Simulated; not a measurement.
# ZnP2O6 (C2/c): As_O, q = −1

How does the lattice of ZnP2O6 (C2/c) respond to As_O at charge −1, and which states lie at the filling edge? The model is a cell of 72 host atoms with 1 O taken out and 1 As put in.

Program: an electronic-structure code. Level of theory: plane-wave PAW DFT, PBEsol; relaxation and single points of a defect supercell at fixed charge in a uniform background. Results are calculated unless marked as measured.

**1. Set-up**

The cell holds 72 atoms: 8 Zn, 16 P, 47 O and 1 As. Its edges and angles: a = 10.196 Å, b = 9.464 Å, c = 13.214 Å, α = 50.2°, β = 61.9°, γ = 84.4°. It derives from ZnP2O6 (space group C2/c). Nearest the centre at fractional (0.351, 0.457, 0.393): As33 at 0.00 Å, P17 at 1.49 Å, Zn6 at 2.00 Å, O61 at 2.50 Å, O49 at 2.50 Å, O69 at 2.59 Å, O42 at 2.91 Å, O68 at 2.94 Å. The cell carries charge −1.

Screening for the image-charge correction: ε∞ = (2.92, 3.00, 2.95), ε0 = principal values (6.01, 7.97, 7.97), from a response run on this crystal (DFPT, PBEsol) at that run's own cell.

The cell's shortest repeat is 9.5 Å.

**2. Relaxation, PBEsol**

Each atom starts 0.05 Å or so off its site in a random direction. Forces are taken at one point at (¼, ¼, ¼). The cell holds 1 electron more than the neutral one, with a uniform background that keeps it neutral on the whole.

Input file qm1.relax/input.yaml:

```yaml
crystal:
  lattice:
    - [-1.57311879, 8.88955154, 4.73855647]
    - [8.20324943, 0.0, 4.7203215]
    - [9.77636822, 8.88955154, -0.01823498]
  atoms:
    - { symbol: Zn, position: [0.18413438, 0.06586562, 0.43413438] }
    - { symbol: Zn, position: [0.18413438, 0.06586562, 0.93413438] }
    - { symbol: Zn, position: [0.68413438, 0.56586562, 0.43413438] }
    - { symbol: Zn, position: [0.68413438, 0.56586562, 0.93413438] }
    - { symbol: Zn, position: [0.31586562, 0.43413438, 0.06586562] }
    - { symbol: Zn, position: [0.31586562, 0.43413438, 0.56586562] }
    - { symbol: Zn, position: [0.81586562, 0.93413438, 0.06586562] }
    - { symbol: Zn, position: [0.81586562, 0.93413438, 0.56586562] }
    - { symbol: P, position: [0.21996012, 0.02428816, 0.1899619] }
    - { symbol: P, position: [0.21996012, 0.02428816, 0.6899619] }
    - { symbol: P, position: [0.71996012, 0.52428816, 0.1899619] }
    - { symbol: P, position: [0.71996012, 0.52428816, 0.6899619] }
    - { symbol: P, position: [0.4399619, 0.81578982, 0.46996012] }
    - { symbol: P, position: [0.4399619, 0.81578982, 0.96996012] }
    - { symbol: P, position: [0.9399619, 0.31578982, 0.46996012] }
    - { symbol: P, position: [0.9399619, 0.31578982, 0.96996012] }
    - { symbol: P, position: [0.28003988, 0.47571184, 0.3100381] }
    - { symbol: P, position: [0.28003988, 0.47571184, 0.8100381] }
    - { symbol: P, position: [0.78003988, 0.97571184, 0.3100381] }
    - { symbol: P, position: [0.78003988, 0.97571184, 0.8100381] }
    - { symbol: P, position: [0.0600381, 0.68421018, 0.03003988] }
    - { symbol: P, position: [0.0600381, 0.68421018, 0.53003988] }
    - { symbol: P, position: [0.5600381, 0.18421018, 0.03003988] }
    - { symbol: P, position: [0.5600381, 0.18421018, 0.53003988] }
    - { symbol: O, position: [0.14922367, 0.0433204, 0.10707653] }
    - { symbol: O, position: [0.14922367, 0.0433204, 0.60707653] }
    - { symbol: O, position: [0.64922367, 0.5433204, 0.10707653] }
    - { symbol: O, position: [0.64922367, 0.5433204, 0.60707653] }
    - { symbol: O, position: [0.35707653, 0.95037941, 0.39922367] }
    - { symbol: O, position: [0.35707653, 0.95037941, 0.89922367] }
    - { symbol: O, position: [0.85707653, 0.45037941, 0.39922367] }
    - { symbol: O, position: [0.85707653, 0.45037941, 0.89922367] }
    - { symbol: O, position: [0.35077633, 0.4566796, 0.39292347] }
    - { symbol: O, position: [0.35077633, 0.4566796, 0.89292347] }
    - { symbol: O, position: [0.85077633, 0.9566796, 0.39292347] }
    - { symbol: O, position: [0.85077633, 0.9566796, 0.89292347] }
    - { symbol: O, position: [0.14292347, 0.54962059, 0.10077633] }
    - { symbol: O, position: [0.14292347, 0.54962059, 0.60077633] }
    - { symbol: O, position: [0.64292347, 0.04962059, 0.10077633] }
    - { symbol: O, position: [0.64292347, 0.04962059, 0.60077633] }
    - { symbol: O, position: [0.19737734, 0.14712822, 0.22947684] }
    - { symbol: O, position: [0.19737734, 0.14712822, 0.72947684] }
    - { symbol: O, position: [0.69737734, 0.64712822, 0.22947684] }
    - { symbol: O, position: [0.69737734, 0.64712822, 0.72947684] }
    - { symbol: O, position: [0.47947684, 0.6760176, 0.44737734] }
    - { symbol: O, position: [0.47947684, 0.6760176, 0.94737734] }
    - { symbol: O, position: [0.97947684, 0.1760176, 0.44737734] }
    - { symbol: O, position: [0.97947684, 0.1760176, 0.94737734] }
    - { symbol: O, position: [0.09663666, 0.44198595, 0.40989306] }
    - { symbol: O, position: [0.09663666, 0.44198595, 0.90989306] }
    - { symbol: O, position: [0.59663666, 0.94198595, 0.40989306] }
    - { symbol: O, position: [0.59663666, 0.94198595, 0.90989306] }
    - { symbol: O, position: [0.15989306, 0.80148433, 0.34663666] }
    - { symbol: O, position: [0.15989306, 0.80148433, 0.84663666] }
    - { symbol: O, position: [0.65989306, 0.30148433, 0.34663666] }
    - { symbol: O, position: [0.65989306, 0.30148433, 0.84663666] }
    - { symbol: O, position: [0.40336334, 0.05801405, 0.09010694] }
    - { symbol: O, position: [0.40336334, 0.05801405, 0.59010694] }
    - { symbol: O, position: [0.90336334, 0.55801405, 0.09010694] }
    - { symbol: O, position: [0.90336334, 0.55801405, 0.59010694] }
    - { symbol: O, position: [0.34010694, 0.69851567, 0.15336334] }
    - { symbol: O, position: [0.34010694, 0.69851567, 0.65336334] }
    - { symbol: O, position: [0.84010694, 0.19851567, 0.15336334] }
    - { symbol: O, position: [0.84010694, 0.19851567, 0.65336334] }
    - { symbol: O, position: [0.02052316, 0.8239824, 0.05262266] }
    - { symbol: O, position: [0.02052316, 0.8239824, 0.55262266] }
    - { symbol: O, position: [0.52052316, 0.3239824, 0.05262266] }
    - { symbol: O, position: [0.52052316, 0.3239824, 0.55262266] }
    - { symbol: O, position: [0.30262266, 0.35287178, 0.27052316] }
    - { symbol: O, position: [0.30262266, 0.35287178, 0.77052316] }
    - { symbol: O, position: [0.80262266, 0.85287178, 0.27052316] }
    - { symbol: O, position: [0.80262266, 0.85287178, 0.77052316] }
  supercell: [1, 1, 1]
  defects: [{ substitution: { at: 32, symbol: As } }]
total_charge: -1
basis:
  ecutwfc: 420
  xc_grid: 2
hamiltonian:
  xc: pbesol
kpoints:
  mp_grid: { grid: [1, 1, 1], shift: [0.25, 0.25, 0.25] }
scf:
  occupations: { method: fixed }
  max_iter: 60
output:
  forces: true
  charged_corrections:
    epsilon: [2.92, 3.0, 2.95]
    static_epsilon: [[6.07, 0.0, -0.33], [0.0, 7.97, 0.0], [-0.33, 0.0, 7.91]]
relax:
  f_tol: 0.02
  max_steps: 80
  random_displacement: { amplitude: 0.05, seed: 4095 }
checkpoint:
  write: "../qm1.relax.run"
  compress: false
  write_wavefunctions: true
  write_every: 100000
```

On the command line:

```sh
dft run input.yaml --threads 4 --pin off --max-ram 7536MiB --backend cpu --events-out ev --progress --plain --runs-dir out
```

Numbers of over 12 decimals in the logs are rounded to 6 here.

What it wrote:

```text
[... repeated set-up lines and file paths are left out, and long positions are rounded to six places ...]
Engine: dft, aarch64-unknown-linux-gnu
Pseudopotentials: kind: paw
Pseudopotential: Zn, paw, valence charge 12, recommended cutoff 420 eV (normal), Zn.paw
Pseudopotential: P, paw, valence charge 5, recommended cutoff 420 eV (normal), P.paw
Pseudopotential: O, paw, valence charge 6, recommended cutoff 420 eV (normal), O.paw
Pseudopotential: As, paw, valence charge 15, recommended cutoff 420 eV (normal), As.paw
Functional definition: PBEsol
  exchange = pbesol_x
  correlation = pbesol_c
Crystal: 72 atoms, lattice volume = 823.122 Å³
Basis set: ecut = 420 eV, 16069 PW (Γ), exchange–correlation on 144×128×180 points (8 copies of the dense FFT grid, shifted against one another)
Bands: 309, of which v1, the nominal top of the filled ones, is band 237 counted from 1 (236 counted from 0)
Symmetry: 1 space group operations
k-points: 1
Non-local potential: Zn, projectors of the file, l = 0: 2, l = 1: 2, l = 2: 3, l = 3: 1
Non-local potential: P, projectors of the file, l = 0: 2, l = 1: 2, l = 2: 2
Non-local potential: O, projectors of the file, l = 0: 2, l = 1: 2, l = 2: 1
Non-local potential: As, projectors of the file, l = 0: 2, l = 1: 2, l = 2: 3, l = 3: 1
PAW form: soft (Blöchl's): semilocal exchange-correlation on the pseudo side does not see the compensation charge
PAW frozen core: Zn, regenerated for the run's functional, and the local potential with it (the file was generated under x = pbe(κ = 0.804, μ = 0.219515), c = pbe(β = 0.066725))
PAW frozen core: P, regenerated for the run's functional, and the local potential with it (the file was generated under x = pbe(κ = 0.804, μ = 0.219515), c = pbe(β = 0.066725))
PAW frozen core: O, regenerated for the run's functional, and the local potential with it (the file was generated under x = pbe(κ = 0.804, μ = 0.219515), c = pbe(β = 0.066725))
PAW frozen core: As, regenerated for the run's functional, and the local potential with it (the file was generated under x = pbe(κ = 0.804, μ = 0.219515), c = pbe(β = 0.066725))
PAW one-centre angular grid: Zn, 590 points (default); XC on 64 Gauss nodes
PAW one-centre angular grid: P, 110 points (default); XC on 64 Gauss nodes
PAW one-centre angular grid: O, 110 points (default); XC on 64 Gauss nodes
PAW one-centre angular grid: As, 590 points (default); XC on 64 Gauss nodes
Initial density: superposition of atomic densities (neutral atoms scaled as one to the charged cell's electrons: chi_scale 0, normalization atom), corrected by the library's trained network
Initial wavefunctions: pseudopotential atomic-orbital guess
Functional: x = pbesol(κ = 0.804, μ = 0.123457), c = pbesol(β = 0.046)
SCF iter   1: F=—  HF=-69265.654850 eV  |F-HF|=—  |Δ(HF+E_count)|=         —  Δρ=2.05e-2  dr2=4.51e0  ethr=1.77e-3  ⟨swp⟩=8.0  Hψ=1325  notcnv=0  defer=70
preconditioner: auto → Resta (q_TF=auto, 2.489 Å⁻¹)  ε∞=4.1  [insulator: Δε(μ)=3.597 eV  Ē_g=15.760 eV  n_scr=208 (ndim 8)  ℏωp=27.9 eV  f_vac=0.101  ε∞_Penn≈4.1]
SCF iter   2: F=—  HF=-69264.452331 eV  |F-HF|=—  |Δ(HF+E_count)|=    1.20e0  Δρ=5.12e-3  dr2=6.94e-1  ethr=9.51e-4  ⟨swp⟩=4.0  Hψ=598  notcnv=0  defer=70
SCF iter   3: F=—  HF=-69264.254784 eV  |F-HF|=—  |Δ(HF+E_count)|=   1.98e-1  Δρ=2.86e-3  dr2=2.13e-1  ethr=1.46e-4  ⟨swp⟩=4.0  Hψ=560  notcnv=0  defer=70
SCF iter   4: F=—  HF=-69264.188404 eV  |F-HF|=—  |Δ(HF+E_count)|=   6.64e-2  Δρ=1.87e-3  dr2=2.53e-2  ethr=4.50e-5  ⟨swp⟩=4.0  Hψ=485  notcnv=0  defer=70
SCF iter   5: F=—  HF=-69264.180878 eV  |F-HF|=—  |Δ(HF+E_count)|=   7.53e-3  Δρ=6.79e-4  dr2=5.02e-3  ethr=5.33e-6  ⟨swp⟩=3.0  Hψ=485  notcnv=0  defer=70
SCF iter   6: F=—  HF=-69264.180457 eV  |F-HF|=—  |Δ(HF+E_count)|=   4.21e-4  Δρ=3.76e-4  dr2=1.20e-3  ethr=1.06e-6  ⟨swp⟩=3.0  Hψ=503  notcnv=0  defer=70
SCF iter   7: F=—  HF=-69264.180391 eV  |F-HF|=—  |Δ(HF+E_count)|=   6.66e-5  Δρ=1.12e-4  dr2=1.41e-4  ethr=2.52e-7  ⟨swp⟩=2.0  Hψ=494  notcnv=0  defer=70
SCF iter   8: F=—  HF=-69264.180503 eV  |F-HF|=—  |Δ(HF+E_count)|=   1.12e-4  Δρ=5.77e-5  dr2=2.61e-5  ethr=2.97e-8  ⟨swp⟩=3.0  Hψ=431  notcnv=0  defer=70
SCF iter   9: F=-69264.180513 eV  HF=-69264.180517 eV  |F-HF|=3.95e-6  |Δ(HF+E_count)|=   1.37e-5  Δρ=2.80e-5  dr2=5.58e-6  ethr=2.11e-9  ⟨swp⟩=6.0  Hψ=1067  notcnv=0
SCF 1 converged in 9 iterations: F = -69264.180513 eV  dr2 = 5.58e-6
  greatest PAW one-centre occupation: 1.000 electrons in one spin orbital (limit 2), on the As atom at site 32 (counted from 0), in its partial waves of l = 2
relax step   1: F+E_penalty+E_count = -69264.18051268 eV  Δ(F+E_penalty+E_count) = +0.000e0 eV  max|allowed force component| = 3.227e1 eV/Å  Δτ_max = 0.0000 Å  (9 SCF iters, dr2 threshold 1.00e-5 eV, accepted)
[... the SCF cycles and remarks between the steps are left out from here to the last step ...]
relax step   2: F+E_penalty+E_count = -69271.81029679 eV  Δ(F+E_penalty+E_count) = -7.630e0 eV  max|allowed force component| = 4.937e0 eV/Å  Δτ_max = 0.1963 Å  (7 SCF iters, dr2 threshold 1.00e-4 eV, accepted)
relax step   3: F+E_penalty+E_count = -69274.67552020 eV  Δ(F+E_penalty+E_count) = -2.865e0 eV  max|allowed force component| = 1.836e0 eV/Å  Δτ_max = 0.1949 Å  (7 SCF iters, dr2 threshold 1.00e-4 eV, accepted)
relax step   4: F+E_penalty+E_count = -69275.72868741 eV  Δ(F+E_penalty+E_count) = -1.053e0 eV  max|allowed force component| = 1.294e0 eV/Å  Δτ_max = 0.1938 Å  (7 SCF iters, dr2 threshold 1.00e-4 eV, accepted)
relax step   5: F+E_penalty+E_count = -69276.06849040 eV  Δ(F+E_penalty+E_count) = -3.398e-1 eV  max|allowed force component| = 8.946e-1 eV/Å  Δτ_max = 0.2000 Å  (7 SCF iters, dr2 threshold 1.00e-4 eV, accepted)
relax step   6: F+E_penalty+E_count = -69276.16818432 eV  Δ(F+E_penalty+E_count) = -9.969e-2 eV  max|allowed force component| = 4.014e-1 eV/Å  Δτ_max = 0.1014 Å  (6 SCF iters, dr2 threshold 1.00e-4 eV, accepted)
relax step   7: F+E_penalty+E_count = -69276.27234952 eV  Δ(F+E_penalty+E_count) = -1.042e-1 eV  max|allowed force component| = 3.022e-1 eV/Å  Δτ_max = 0.2000 Å  (6 SCF iters, dr2 threshold 3.24e-5 eV, accepted)
relax step   8: F+E_penalty+E_count = -69276.34767538 eV  Δ(F+E_penalty+E_count) = -7.533e-2 eV  max|allowed force component| = 2.706e-1 eV/Å  Δτ_max = 0.1906 Å  (7 SCF iters, dr2 threshold 1.84e-5 eV, accepted)
relax step   9: F+E_penalty+E_count = -69276.37728713 eV  Δ(F+E_penalty+E_count) = -2.961e-2 eV  max|allowed force component| = 4.388e-1 eV/Å  Δτ_max = 0.1955 Å  (6 SCF iters, dr2 threshold 4.15e-5 eV, accepted)
[...]
relax step  14: F+E_penalty+E_count = -69276.44281451 eV  Δ(F+E_penalty+E_count) = -7.563e-3 eV  max|allowed force component| = 2.028e-1 eV/Å  Δτ_max = 0.0488 Å  (7 SCF iters, dr2 threshold 5.74e-6 eV, accepted)
relax step  15: F+E_penalty+E_count = -69276.45221581 eV  Δ(F+E_penalty+E_count) = -9.401e-3 eV  max|allowed force component| = 3.378e-1 eV/Å  Δτ_max = 0.0725 Å  (6 SCF iters, dr2 threshold 3.75e-5 eV, accepted)
relax step  16: F+E_penalty+E_count = -69276.45868606 eV  Δ(F+E_penalty+E_count) = -6.470e-3 eV  max|allowed force component| = 2.946e-1 eV/Å  Δτ_max = 0.1100 Å  (6 SCF iters, dr2 threshold 1.00e-4 eV, accepted)
relax step  17: F+E_penalty+E_count = -69276.09201196 eV  Δ(F+E_penalty+E_count) = +3.667e-1 eV  max|allowed force component| = 1.614e0 eV/Å  Δτ_max = 0.1688 Å  (7 SCF iters, dr2 threshold 6.60e-5 eV, rejected (line search))
relax step  18: F+E_penalty+E_count = -69276.48471495 eV  Δ(F+E_penalty+E_count) = -2.603e-2 eV  max|allowed force component| = 2.832e-1 eV/Å  Δτ_max = 0.0844 Å  (11 SCF iters, accepted)
relax step  19: F+E_penalty+E_count = -69276.47846217 eV  Δ(F+E_penalty+E_count) = +6.253e-3 eV  max|allowed force component| = 3.251e-1 eV/Å  Δτ_max = 0.0822 Å  (6 SCF iters, dr2 threshold 6.10e-5 eV, rejected (line search))
relax step  20: F+E_penalty+E_count = -69276.50655985 eV  Δ(F+E_penalty+E_count) = -2.184e-2 eV  max|allowed force component| = 1.730e-1 eV/Å  Δτ_max = 0.0411 Å  (9 SCF iters, accepted)
relax step  21: F+E_penalty+E_count = -69276.51255546 eV  Δ(F+E_penalty+E_count) = -5.996e-3 eV  max|allowed force component| = 1.101e-1 eV/Å  Δτ_max = 0.0197 Å  (5 SCF iters, dr2 threshold 1.12e-5 eV, accepted)
relax step  22: F+E_penalty+E_count = -69276.51605826 eV  Δ(F+E_penalty+E_count) = -3.503e-3 eV  max|allowed force component| = 4.585e-2 eV/Å  Δτ_max = 0.0121 Å  (5 SCF iters, dr2 threshold 4.53e-6 eV, accepted)
relax step  23: F+E_penalty+E_count = -69276.50895804 eV  Δ(F+E_penalty+E_count) = +7.100e-3 eV  max|allowed force component| = 1.848e-1 eV/Å  Δτ_max = 0.0406 Å  (9 SCF iters, rejected (line search))
relax step  24: F+E_penalty+E_count = -69276.51807061 eV  Δ(F+E_penalty+E_count) = -2.012e-3 eV  max|allowed force component| = 2.718e-2 eV/Å  Δτ_max = 0.0171 Å  (8 SCF iters, accepted)
relax step  25: F+E_penalty+E_count = -69276.51799686 eV  Δ(F+E_penalty+E_count) = +7.375e-5 eV  max|allowed force component| = 4.813e-2 eV/Å  Δτ_max = 0.0050 Å  (6 SCF iters, rejected (line search))
SCF iter   1: F=—  HF=-69276.518629 eV  |F-HF|=—  |Δ(HF+E_count)|=         —  Δρ=4.11e-4  dr2=6.42e-4  ethr=1.20e-6  ⟨swp⟩=5.0  Hψ=619  notcnv=0  defer=70
SCF iter   2: F=—  HF=-69276.518441 eV  |F-HF|=—  |Δ(HF+E_count)|=   1.87e-4  Δρ=2.02e-4  dr2=1.52e-4  ethr=1.35e-7  ⟨swp⟩=2.0  Hψ=426  notcnv=0  defer=70
SCF iter   3: F=—  HF=-69276.518387 eV  |F-HF|=—  |Δ(HF+E_count)|=   5.45e-5  Δρ=5.04e-5  dr2=1.45e-5  ethr=3.21e-8  ⟨swp⟩=3.0  Hψ=426  notcnv=0  defer=70
SCF iter   4: F=—  HF=-69276.518402 eV  |F-HF|=—  |Δ(HF+E_count)|=   1.47e-5  Δρ=1.58e-5  dr2=1.70e-6  ethr=3.05e-9  ⟨swp⟩=3.0  Hψ=540  notcnv=0  defer=70
SCF iter   5: F=—  HF=-69276.518402 eV  |F-HF|=—  |Δ(HF+E_count)|=   3.11e-8  Δρ=6.14e-6  dr2=2.70e-7  ethr=3.58e-10  ⟨swp⟩=3.0  Hψ=478  notcnv=0  defer=70
SCF iter   6: F=-69276.518402 eV  HF=-69276.518402 eV  |F-HF|=1.95e-8  |Δ(HF+E_count)|=   5.33e-8  Δρ=2.38e-6  dr2=4.37e-8  ethr=2.11e-11  ⟨swp⟩=6.0  Hψ=1028  notcnv=0
SCF 26 converged in 6 iterations: F = -69276.518402 eV  dr2 = 4.37e-8
relax step  26: F+E_penalty+E_count = -69276.51840153 eV  Δ(F+E_penalty+E_count) = -3.309e-4 eV  max|allowed force component| = 1.958e-2 eV/Å  Δτ_max = 0.0024 Å  (6 SCF iters, accepted)
NSCF: frozen V_eff on 1 k-points
the band table was solved once a step of the walk had ended and its energy, with any forces and stress, was formed, with the checks that follow a solve (1459 applications of the Hamiltonian). They found nothing against the state; [...]
SCF converged after 6 iterations
Free energy (F): -69276.518402 eV
Harris-Foulkes:  -69276.518402 eV  (|F-HF|=1.95e-8)
Internal energy: -69276.518402 eV  (E = F + TS)
E sigma→0 (E₀):  -69276.518402 eV
Fermi energy:    6.748484 eV
--- Per-component energies (eV) ---
  E_band       = -1244.398506
  E_kinetic    = 10745.729106
  E_local      = -39409.516877  (includes V_loc(G=0)·N_el)
  E_nonlocal   = 7093.414284
  E_hartree    = 15550.788020
  E_xc         = -5594.054108
  E_vxc        = -5904.066686  (∫ρ·V_xc dr)
  E_paw        = -32232.567875  (= ΣΔE_a)
  E_vpaw       = -4871.642382  (= ΣTr[D̂ρ^β])
  E_aug_tail   = 0.114519  (compensation charges beyond the density's cutoff)
  E_ewald      = -25440.166807
  E_core_change = 9.741337  (= ΣΔE_core)
  E_smearing   = -0.000000  (= −TS)
  E_closure    = 0.000000  (closes the sum)
  E_deformation_potential = -13.091449  (in the stress; not in F)
  Σ components = -69276.518402   (vs F -69276.518402, Δ=0.00e0)
--- Forces (eV/Å), atoms counted from 1 ---
  atom   1  Zn     0.00462720     0.00223352    -0.00175090
  atom   2  Zn    -0.00552231     0.00314338    -0.00005918
  [... 3 atoms left out ...]
  atom   6  Zn     0.00279196    -0.00535883     0.00775356
  [... 10 atoms left out ...]
  atom  17  P     -0.00443130    -0.00110819     0.00733209
  [... 8 atoms left out ...]
  atom  26  O     -0.00345782    -0.00506676    -0.00190188
  [... 6 atoms left out ...]
  atom  33  As    -0.00160537     0.00082031     0.00253846
  [... 8 atoms left out ...]
  atom  42  O     -0.00289267     0.00118798    -0.00072127
  atom  43  O      0.00031893     0.00855437    -0.00374465
  [... 5 atoms left out ...]
  atom  49  O      0.00514241     0.00154476     0.00092839
  [... 11 atoms left out ...]
  atom  61  O      0.00115337    -0.00541389     0.00881195
  [... 6 atoms left out ...]
  atom  68  O     -0.00053010     0.00722778    -0.00237616
  atom  69  O      0.00061732     0.00156583    -0.00169055
  [... 3 atoms left out ...]
  max |Σ_I F_I| component: 9.68e-5 eV/Å
--- Charged-cell corrections in eV (Makov–Payne, q = -1.000 e, ε = [[6.070, 0.000, -0.330], [0.000, 7.970, 0.000], [-0.330, 0.000, 7.910]]) ---
  F (periodic)     = -69276.518402  (uncorrected; the corrections below are reported, never added to it)
  E_corr1          = +0.301573  (monopole, q²α_M/2ε̄L, of the cell on which ε is isotropic)
  F Makov-Payne    = -69276.216828  (F + E_corr1; no measured alignment; for a localised charge, not one spread in a band: unchecked)
  no potential alignment in this run, which stands beside a crystal: run the host's input off dft write-host-input, and read the two finished runs by dft place-levels (neither reads a slab, a wire or a sheet, whose cell leaves a vacuum)
--- Band table (eV) ---
  k-point 0: bands = ["-27.1699", "-27.1195", "-27.0567", "-26.9168", [... 301 left out ...] "15.7013", "15.7580", "15.8187", "15.8704"]
--- Relaxed structure (26 steps of the walk, 20 accepted, 0 SCFs on fresh bases) ---
  F+E_penalty+E_count = -69276.51840153 eV   max|allowed force component| = 1.958e-2 eV/Å
  atoms:
    - { symbol: Zn, position: [0.188135, 0.067185, 0.430959] }
    - { symbol: Zn, position: [0.184740, 0.055434, 0.936143] }
    [... 3 atoms left out ...]
    - { symbol: Zn, position: [0.309555, 0.421380, 0.579762] }
    [... 10 atoms left out ...]
    - { symbol: P, position: [0.277817, 0.488603, 0.289431] }
    [... 8 atoms left out ...]
    - { symbol: O, position: [0.154731, 0.062264, 0.594061] }
    [... 6 atoms left out ...]
    - { symbol: As, position: [0.434400, 0.582936, 0.316331] }
    [... 8 atoms left out ...]
    - { symbol: O, position: [0.184126, 0.142865, 0.735760] }
    - { symbol: O, position: [0.721545, 0.655233, 0.230730] }
    [... 5 atoms left out ...]
    - { symbol: O, position: [0.096179, 0.432594, 0.415585] }
    [... 11 atoms left out ...]
    - { symbol: O, position: [0.299174, 0.700175, 0.131897] }
    [... 6 atoms left out ...]
    - { symbol: O, position: [0.528878, 0.313216, 0.564569] }
    - { symbol: O, position: [0.294767, 0.355836, 0.258070] }
    [... 3 atoms left out ...]
```

It took 5.9 min on 4 threads of Arm Neoverse V1, shared host; peak memory 1.8 GiB; 22 min of CPU time.

[end of part 1 of 2]

[Logs are printed without paths, hosts, clocks, repeated set-up lines and the standing remarks that a program may print on its own settings, such as how far it seeks lower states.]

[Hosts, paths, dates, database ids (printed as entryN), source tags and the programs' standing remarks are cut or masked in the printed files.]

[A defect's name tells the site on which it was built; relaxed atoms can leave that site.]

[For some hosts the program warned that the k-mesh of the response run may be too coarse for force constants and the static dielectric constant; such warnings are not shown here.]
